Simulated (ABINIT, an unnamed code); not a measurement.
Bi2O3 (R-3c), treated twice.

```xyz
10
Lattice="3.1682 1.8292 4.6176 -3.1682 1.8292 4.6176 0.0000 -3.6583 4.6176" Properties=species:S:1:pos:R:3 pbc="T T T"
Bi    0.0000    0.0000   11.9846
Bi    0.0000    0.0000    8.7945
Bi    0.0000    0.0000    5.0582
Bi    0.0000    0.0000    1.8682
O    -1.5699    1.8292    8.0808
O    -0.7991   -2.2741    8.0808
O     2.3690    0.4450    8.0808
O    -2.3690   -0.4450    5.7720
O     0.7991    2.2741    5.7720
O     1.5699   -1.8292    5.7720
```

The cell and positions are those that the Materials Project relaxed with its own functionals (PBE, PBE+U or r2SCAN), kept fixed. Spin-orbit coupling is left out unless a run names it.

The first (ABINIT, G0W0 on PBEsol, norm-conserving files, 2×2×2 mesh, 212 bands, screening to 141.5 eV, Godby-Needs plasmon pole) moved the gap on the mesh from 2.38 eV to 2.91 eV.

Q: What gap does the second give (ABINIT, G0W0 on PBEsol, norm-conserving files, 2×2×2 mesh, 212 bands, screening to 141.5 eV, von der Linden-Horsch plasmon pole)?

2.84 eV, that is −0.07 eV from the first. These two treatments agree here; that need not hold for other pole counts or grids.

In the G0W0 run levels were corrected at 3 k points alone, so a gap called «on the mesh» is the least over those, and an edge elsewhere would be missed.

A denser mesh or path gives a starting gap of 2.19 eV: the GW mesh misses a band edge, so its gaps are not the fundamental one.

Wall times in the study that this comes from, which may hold more runs than are used here (ABINIT, PBEsol, Bi2O3, 10 atoms, cutoff 42 Ha), all on 8 MPI ranks of Arm Neoverse V2, shared host:

| run | k-mesh | bands | screening cutoff | frequencies | runs | wall time |
| --- | --- | --- | --- | --- | --- | --- |
| SCF | 4×4×4 | – | – | – | 1 | 2.5 min |
| states at fixed density | 2×2×2 | 470 | – | – | 1 | 7.7 min |
| screening | 2×2×2 | 212 | 5.2 Ha | plasmon pole | 1 | 2.1 min |
| G0W0 self-energy | 2×2×2 | 212 | 5.2 Ha | plasmon pole | 2 | 17 to 28 s each |

Each time is that of one step. Some steps read the files of earlier runs, which need not all be listed here.

[Paths, hosts, dates, memory and timing lines, banners, echoed tables and standing remarks are left out of the program output.]

[Logs are printed without paths, hosts, clocks, repeated set-up lines and the standing remarks that a program may print on its own settings, such as how far it seeks lower states.]

[Runs of the session that timed out or met a known fault of the program may be left out.]

[Hosts, paths, dates, database ids (printed as entryN), source tags and the programs' standing remarks are cut or masked in the printed files.]

[G0W0 gaps are taken among the corrected bands and points alone; a level outside them can change the order at an edge.]

[Where the unnamed code stands beside ABINIT at settings called matched, ABINIT's density can come from a denser mesh and the files from another edition; pairs whose starting gaps differed by over 0.03 eV were left out, so agreement reads better than it is.]
